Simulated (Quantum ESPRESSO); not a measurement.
**Grüneisen parameters and expansion of K (Im-3m)**

Wanted: mode Grüneisen parameters of K and a free-energy fit over volumes.

Experimental results on record:
- heat capacity C_P per formula unit 29.4 J/mol/K near room temperature (given in “High-Throughput Prediction of Finite-Temperature Properties using the Quasi-Harmonic Approximation”, 2016, arXiv:1603.06924)

Program: Quantum ESPRESSO 7.5. Level of theory: DFT PBEsol, scalar-relativistic, plane waves, GBRV ultrasoft pseudopotentials. Results are calculated unless marked as measured.

The database entry behind the starting cell lists a temperature near 5 K, so it need not match the best structure at ambient conditions.

**1. The structure**

Symmetry: Im-3m, No. 229, cubic system. Conventional cell: a = 5.225 Å, b = 5.225 Å, c = 5.225 Å, α = 90.00°, β = 90.00°, γ = 90.00°. Nearest to K lie 8 K at 4.52 Å.

Structure file:

```cif
data_structure
_symmetry_space_group_name_H-M 'P 1'
_symmetry_Int_Tables_number 1
_cell_length_a 4.5250
_cell_length_b 4.5250
_cell_length_c 4.5250
_cell_angle_alpha 109.471
_cell_angle_beta 109.471
_cell_angle_gamma 109.471
_cell_volume 71.32
loop_
_atom_site_label
_atom_site_type_symbol
_atom_site_fract_x
_atom_site_fract_y
_atom_site_fract_z
_atom_site_occupancy
K1 K 0.00000 0.00000 0.00000 1
```

**2. Probe on a coarse mesh**

Before spending time, one coarse run tells the gap and the pressure of the starting cell.

The input, probe.in:

```
&CONTROL
  calculation = 'scf'
  prefix      = 'x'
  outdir      = './tmp'
  pseudo_dir  = './pseudo'
  tprnfor     = .true.
  tstress     = .true.
  verbosity   = 'high'
/
&SYSTEM
  ibrav       = 0
  nat         = 1
  ntyp        = 1
  ecutwfc     = 40.0
  ecutrho     = 240.0
  occupations = 'smearing'
  smearing    = 'gaussian'
  degauss     = 0.01
/
&ELECTRONS
  conv_thr         = 1.0d-07
  mixing_beta      = 0.7
  electron_maxstep = 100
/
ATOMIC_SPECIES
 K      39.0983  K.upf
CELL_PARAMETERS angstrom
    -2.612500000    2.612500000    2.612500000
     2.612500000   -2.612500000    2.612500000
     2.612500000    2.612500000   -2.612500000
ATOMIC_POSITIONS crystal
 K      0.000000000   0.000000000   0.000000000
K_POINTS automatic
 6 6 6 0 0 0
```

Command:

```bash
$ OMP_NUM_THREADS=1 mpirun -n 8 pw.x -nk 8 -in probe.in > probe.out
```

Output:

```text
Program PWSCF v.7.5

     This program is part of the open-source Quantum ESPRESSO suite
     for quantum simulation of materials; please cite
         "P. Giannozzi et al., J. Phys.:Condens. Matter 21 395502 (2009);
         "P. Giannozzi et al., J. Phys.:Condens. Matter 29 465901 (2017);
         "P. Giannozzi et al., J. Chem. Phys. 152 154105 (2020);
     in publications or presentations arising from this work. More details at

     Message from routine setup:
     using ibrav=0 with symmetry is DISCOURAGED, use correct ibrav instead

     G-vector sticks info
     --------------------
     sticks:   dense  smooth     PW     G-vecs:    dense   smooth      PW
     Sum        1315     875    307                30117    16415    3367

     Using Slab Decomposition

     bravais-lattice index     =            0
     lattice parameter (alat)  =       8.5510  a.u.
     unit-cell volume          =     481.3107 (a.u.)^3
     number of atoms/cell      =            1
     number of atomic types    =            1
     number of electrons       =         9.00
     number of Kohn-Sham states=            9
     kinetic-energy cutoff     =      40.0000  Ry
     charge density cutoff     =     240.0000  Ry
     scf convergence threshold =      1.0E-07
     mixing beta               =       0.7000
     number of iterations used =            8  plain     mixing
     Exchange-correlation= SLA  PW   PSX  PSC
                           (   1   4  10   8   0   0   0)

     celldm(1)=   8.550978  celldm(2)=   0.000000  celldm(3)=   0.000000
     celldm(4)=   0.000000  celldm(5)=   0.000000  celldm(6)=   0.000000

     crystal axes: (cart. coord. in units of alat)
               a(1) = (  -0.577350   0.577350   0.577350 )
               a(2) = (   0.577350  -0.577350   0.577350 )
               a(3) = (   0.577350   0.577350  -0.577350 )

     reciprocal axes: (cart. coord. in units 2 pi/alat)
               b(1) = ( -0.000000  0.866025  0.866025 )
               b(2) = (  0.866025 -0.000000  0.866025 )
               b(3) = (  0.866025  0.866025  0.000000 )

     PseudoPot. # 1 for K  read from file:
     ./pseudo/K.upf
     Pseudo is Ultrasoft + core correction, Zval =  9.0
     Using radial grid of  841 points,  6 beta functions with:
                l(1) =   0
                l(2) =   0
                l(3) =   1
                l(4) =   1
                l(5) =   2
                l(6) =   2
     Q(r) pseudized with  6 coefficients,  rinner =    1.500   1.500   1.500
                                                       1.500   1.500

     atomic species   valence    mass     pseudopotential
     K                 9.00    39.09830     K ( 1.00)

     48 Sym. Ops., with inversion, found

                                    s                        frac. trans.

      isym =  1     identity

 cryst.   s( 1) = (     1          0          0      )
                  (     0          1          0      )
                  (     0          0          1      )

 cart.    s( 1) = (  1.0000000  0.0000000  0.0000000 )
                  (  0.0000000  1.0000000 -0.0000000 )
                  ( -0.0000000 -0.0000000  1.0000000 )

      isym =  2     180 deg rotation - cart. axis [0,0,1]

 cryst.   s( 2) = (     0          1          0      )
                  (     1          0          0      )
                  (    -1         -1         -1      )

 cart.    s( 2) = ( -1.0000000 -0.0000000  0.0000000 )
                  ( -0.0000000 -1.0000000 -0.0000000 )
                  (  0.0000000  0.0000000  1.0000000 )

      isym =  3     180 deg rotation - cart. axis [0,1,0]

 cryst.   s( 3) = (     0          0          1      )
                  (    -1         -1         -1      )
                  (     1          0          0      )

 cart.    s( 3) = ( -1.0000000  0.0000000 -0.0000000 )
                  ( -0.0000000  1.0000000  0.0000000 )
                  (  0.0000000 -0.0000000 -1.0000000 )

      isym =  4     180 deg rotation - cart. axis [1,0,0]

 cryst.   s( 4) = (    -1         -1         -1      )
                  (     0          0          1      )
                  (     0          1          0      )

 cart.    s( 4) = (  1.0000000 -0.0000000 -0.0000000 )
                  (  0.0000000 -1.0000000  0.0000000 )
                  ( -0.0000000  0.0000000 -1.0000000 )

      isym =  5     180 deg rotation - cart. axis [1,1,0]

 cryst.   s( 5) = (    -1          0          0      )
[...]
cart.    s( 5) = (  0.0000000  1.0000000 -0.0000000 )
[...]
isym =  6     180 deg rotation - cart. axis [1,-1,0]

 cryst.   s( 6) = (     0         -1          0      )
[...]
cart.    s( 6) = ( -0.0000000 -1.0000000 -0.0000000 )
[...]
isym =  7      90 deg rotation - cart. axis [0,0,-1]

 cryst.   s( 7) = (     1          1          1      )
[...]
cart.    s( 7) = ( -0.0000000  1.0000000  0.0000000 )
[...]
isym =  8      90 deg rotation - cart. axis [0,0,1]

 cryst.   s( 8) = (     0          0         -1      )
[...]
cart.    s( 8) = (  0.0000000 -1.0000000  0.0000000 )
[...]
isym =  9     180 deg rotation - cart. axis [1,0,1]

 cryst.   s( 9) = (    -1          0          0      )
[...]
cart.    s( 9) = (  0.0000000 -0.0000000  1.0000000 )
[...]
isym = 10     180 deg rotation - cart. axis [-1,0,1]

 cryst.   s(10) = (     0          0         -1      )
[...]
cart.    s(10) = (  0.0000000 -0.0000000 -1.0000000 )
[...]
isym = 11      90 deg rotation - cart. axis [0,1,0]

 cryst.   s(11) = (     1          1          1      )
[...]
cart.    s(11) = ( -0.0000000  0.0000000  1.0000000 )
[...]
isym = 12      90 deg rotation - cart. axis [0,-1,0]

 cryst.   s(12) = (     0         -1          0      )
[...]
cart.    s(12) = (  0.0000000  0.0000000 -1.0000000 )
[...]
isym = 13     180 deg rotation - cart. axis [0,1,1]

 cryst.   s(13) = (     1          1          1      )
[...]
cart.    s(13) = ( -1.0000000  0.0000000  0.0000000 )
[...]
isym = 14     180 deg rotation - cart. axis [0,1,-1]

 cryst.   s(14) = (    -1          0          0      )
[...]
cart.    s(14) = ( -1.0000000  0.0000000 -0.0000000 )
[...]
isym = 15      90 deg rotation - cart. axis [-1,0,0]

[...]
------------------
     ethr =  5.35E-09,  avg # of iterations =  3.9

     End of self-consistent calculation

          k = 0.0000 0.0000 0.0000 (  2093 PWs)   bands (ev):

   -30.1130 -13.6146 -13.6146 -13.6146  -0.3342   6.1977   6.1977   6.1978
     7.1287

     occupation numbers
     1.0000   1.0000   1.0000   1.0000   1.0000   0.0000   0.0000   0.0000
     0.0000

          k = 0.1443 0.1443 0.0000 (  2058 PWs)   bands (ev):

   -30.1118 -13.6333 -13.6204 -13.6139   0.0162   5.5614   5.8134   6.4790
     7.0698

     occupation numbers
     1.0000   1.0000   1.0000   1.0000   1.0000   0.0000   0.0000   0.0000
     0.0000

          k = 0.2887 0.2887 0.0000 (  2052 PWs)   bands (ev):

   -30.1093 -13.6715 -13.6330 -13.6138   1.0012   4.0422   5.2648   6.9741
     7.1986

     occupation numbers
     1.0000   1.0000   1.0000   1.0000   1.0000   0.0000   0.0000   0.0000
     0.0000

          k =-0.4330-0.4330 0.0000 (  2058 PWs)   bands (ev):

   -30.1081 -13.6902 -13.6394 -13.6142   2.3118   2.5683   5.0490   6.8083
     7.9017

     occupation numbers
     1.0000   1.0000   1.0000   1.0000   0.0000   0.0000   0.0000   0.0000
     0.0000

          k = 0.2887 0.1443 0.1443 (  2058 PWs)   bands (ev):

   -30.1099 -13.6593 -13.6282 -13.6184   0.6855   4.7197   5.1148   6.7584
     6.8654

     occupation numbers
     1.0000   1.0000   1.0000   1.0000   1.0000   0.0000   0.0000   0.0000
     0.0000

          k = 0.4330 0.2887 0.1443 (  2063 PWs)   bands (ev):

   -30.1081 -13.6808 -13.6433 -13.6200   1.8993   3.3897   4.6135   6.6050
     7.2662

     occupation numbers
     1.0000   1.0000   1.0000   1.0000   0.4377   0.0000   0.0000   0.0000
     0.0000

          k = 0.5774 0.2887 0.2887 (  2055 PWs)   bands (ev):

   -30.1075 -13.6662 -13.6662 -13.6238   3.0785   3.0785   3.4969   6.5113
     7.2872

     occupation numbers
     1.0000   1.0000   1.0000   1.0000   0.0000   0.0000   0.0000   0.0000
     0.0000

          k = 0.2887 0.2887 0.2887 (  2058 PWs)   bands (ev):

   -30.1086 -13.6740 -13.6310 -13.6310   1.6185   4.1485   4.1486   6.3131
     7.5081

     occupation numbers
     1.0000   1.0000   1.0000   1.0000   0.9971   0.0000   0.0000   0.0000
     0.0000

          k = 0.4330 0.4330 0.2887 (  2060 PWs)   bands (ev):

[...]
occupation numbers
[...]
k = 0.0000 0.0000 0.2887 (  2070 PWs)   bands (ev):

[...]
occupation numbers
[...]
k =-0.0000-0.1443 0.4330 (  2056 PWs)   bands (ev):

[...]
occupation numbers
[...]
k =-0.8660-0.2887-0.2887 (  2056 PWs)   bands (ev):

[...]
occupation numbers
[...]
k =-0.7217-0.1443-0.2887 (  2053 PWs)   bands (ev):

   -30.1067 -13.6754 -13.6581 -13.6338   2.4351   3.5774   4.3208   6.1622
     6.6520

     occupation numbers
     1.0000   1.0000   1.0000   1.0000   0.0000   0.0000   0.0000   0.0000
     0.0000

          k =-0.0000-0.0000 0.5774 (  2058 PWs)   bands (ev):

   -30.1063 -13.6648 -13.6543 -13.6543   2.1612   4.0831   5.3403   5.3404
     5.9828

     occupation numbers
     1.0000   1.0000   1.0000   1.0000   0.0020   0.0000   0.0000   0.0000
     0.0000

          k =-0.8660-0.1443-0.1443 (  2040 PWs)   bands (ev):

   -30.1053 -13.6737 -13.6610 -13.6555   3.1595   3.3845   4.9371   5.3250
     6.1145

     occupation numbers
     1.0000   1.0000   1.0000   1.0000   0.0000   0.0000   0.0000   0.0000
     0.0000

          k =-0.8660-0.8660-0.8660 (  1974 PWs)   bands (ev):

   -30.1043 -13.6673 -13.6673 -13.6673   3.5335   5.4126   5.4126   5.4126
     7.5914

     occupation numbers
     1.0000   1.0000   1.0000   1.0000   0.0000   0.0000   0.0000   0.0000
     0.0000

     the Fermi energy is     1.8842 ev

!    total energy              =     -56.91835931 Ry
     estimated scf accuracy    <          1.3E-09 Ry
     smearing contrib. (-TS)   =      -0.00124554 Ry
     internal energy E=F+TS    =     -56.91711376 Ry

     The total energy is F=E-TS. E is the sum of the following terms:
     one-electron contribution =     -37.19324204 Ry
     hartree contribution      =      18.96754035 Ry
     xc contribution           =      -8.83691409 Ry
     ewald contribution        =     -29.85449799 Ry

     convergence has been achieved in   8 iterations

     Forces acting on atoms (cartesian axes, Ry/au):

     atom    1 type  1   force =     0.00000000    0.00000000    0.00000000
     The non-local contrib.  to forces
     atom    1 type  1   force =    -0.00000000   -0.00000000    0.00000000
     The ionic contribution  to forces
     atom    1 type  1   force =    -0.00000000   -0.00000000   -0.00000000
     The local contribution  to forces
     atom    1 type  1   force =     0.00000000    0.00000000    0.00000000
     The core correction contribution to forces
     atom    1 type  1   force =     0.00000000    0.00000000    0.00000000
     The Hubbard contrib.    to forces
     atom    1 type  1   force =     0.00000000    0.00000000    0.00000000
     The SCF correction term to forces
     atom    1 type  1   force =    -0.00000000    0.00000000    0.00000000

     Total force =     0.000000     Total SCF correction =     0.000000

     Computing stress (Cartesian axis) and pressure

          total   stress  (Ry/bohr**3)                   (kbar)     P=       -5.57
  -0.00003783   0.00000000  -0.00000000           -5.57        0.00       -0.00
  -0.00000000  -0.00003783   0.00000000           -0.00       -5.57        0.00
  -0.00000000   0.00000000  -0.00003783           -0.00        0.00       -5.57

     kinetic stress (kbar)   3726.61     -0.00     -0.00
                               -0.00   3726.61     -0.00
                               -0.00     -0.00   3726.61

     local   stress (kbar)  -3839.49     -0.00      0.00
                               -0.00  -3839.49      0.00
                                0.00      0.00  -3839.49

     nonloc. stress (kbar)   2059.41     -0.00     -0.00
                               -0.00   2059.41     -0.00
                               -0.00     -0.00   2059.41

     hartree stress (kbar)   1932.38      0.00     -0.00
                                0.00   1932.38     -0.00
                               -0.00     -0.00   1932.38

     exc-cor stress (kbar)   -716.35     -0.00     -0.00
                               -0.00   -716.35     -0.00
                               -0.00     -0.00   -716.35

     corecor stress (kbar)   -126.60      0.00     -0.00
                                0.00   -126.60     -0.00
                               -0.00     -0.00   -126.60

     ewald   stress (kbar)  -3041.52     -0.00      0.00
                               -0.00  -3041.52      0.00
                                0.00      0.00  -3041.52

     hubbard stress (kbar)      0.00      0.00      0.00
                                0.00      0.00      0.00
                                0.00      0.00      0.00

     DFT-D   stress (kbar)      0.00      0.00      0.00
[...]
XDM     stress (kbar)      0.00      0.00      0.00
[...]
dft-nl  stress (kbar)      0.00      0.00      0.00
                                0.00      0.00      0.00
                                0.00      0.00      0.00

     TS-vdW  stress (kbar)      0.00      0.00      0.00
                                0.00      0.00      0.00
                                0.00      0.00      0.00

     MDB     stress (kbar)      0.00      0.00      0.00
                                0.00      0.00      0.00
                                0.00      0.00      0.00

     3D-RISM stress (kbar)      0.00      0.00      0.00
                                0.00      0.00      0.00
                                0.00      0.00      0.00

     Writing all to output data dir ./tmp/x.save/ :
     XML data file, charge density, pseudopotentials, collected wavefunctions

   JOB DONE.
```

It took 2.3 s on 8 MPI ranks of Arm Neoverse V2, shared host.

Numbers from this step:

| Property | Result |
| --- | --- |
| volume per atom | 71.32 Å³ |
| pressure | -0.557 GPa |
| gap on the k-mesh | 0 eV |

The start is under -0.56 GPa at this level and looks like a metal on this mesh.

[end of part 1 of 6]

[Logs are printed without paths, hosts, clocks, repeated set-up lines and the standing remarks that a program may print on its own settings, such as how far it seeks lower states.]

[Hosts, paths, dates, database ids (printed as entryN), source tags and the programs' standing remarks are cut or masked in the printed files.]

[A step with changed settings may run another functional than the one named; its input shows which.]

[Of the runs on displaced cells, only some may be shown.]
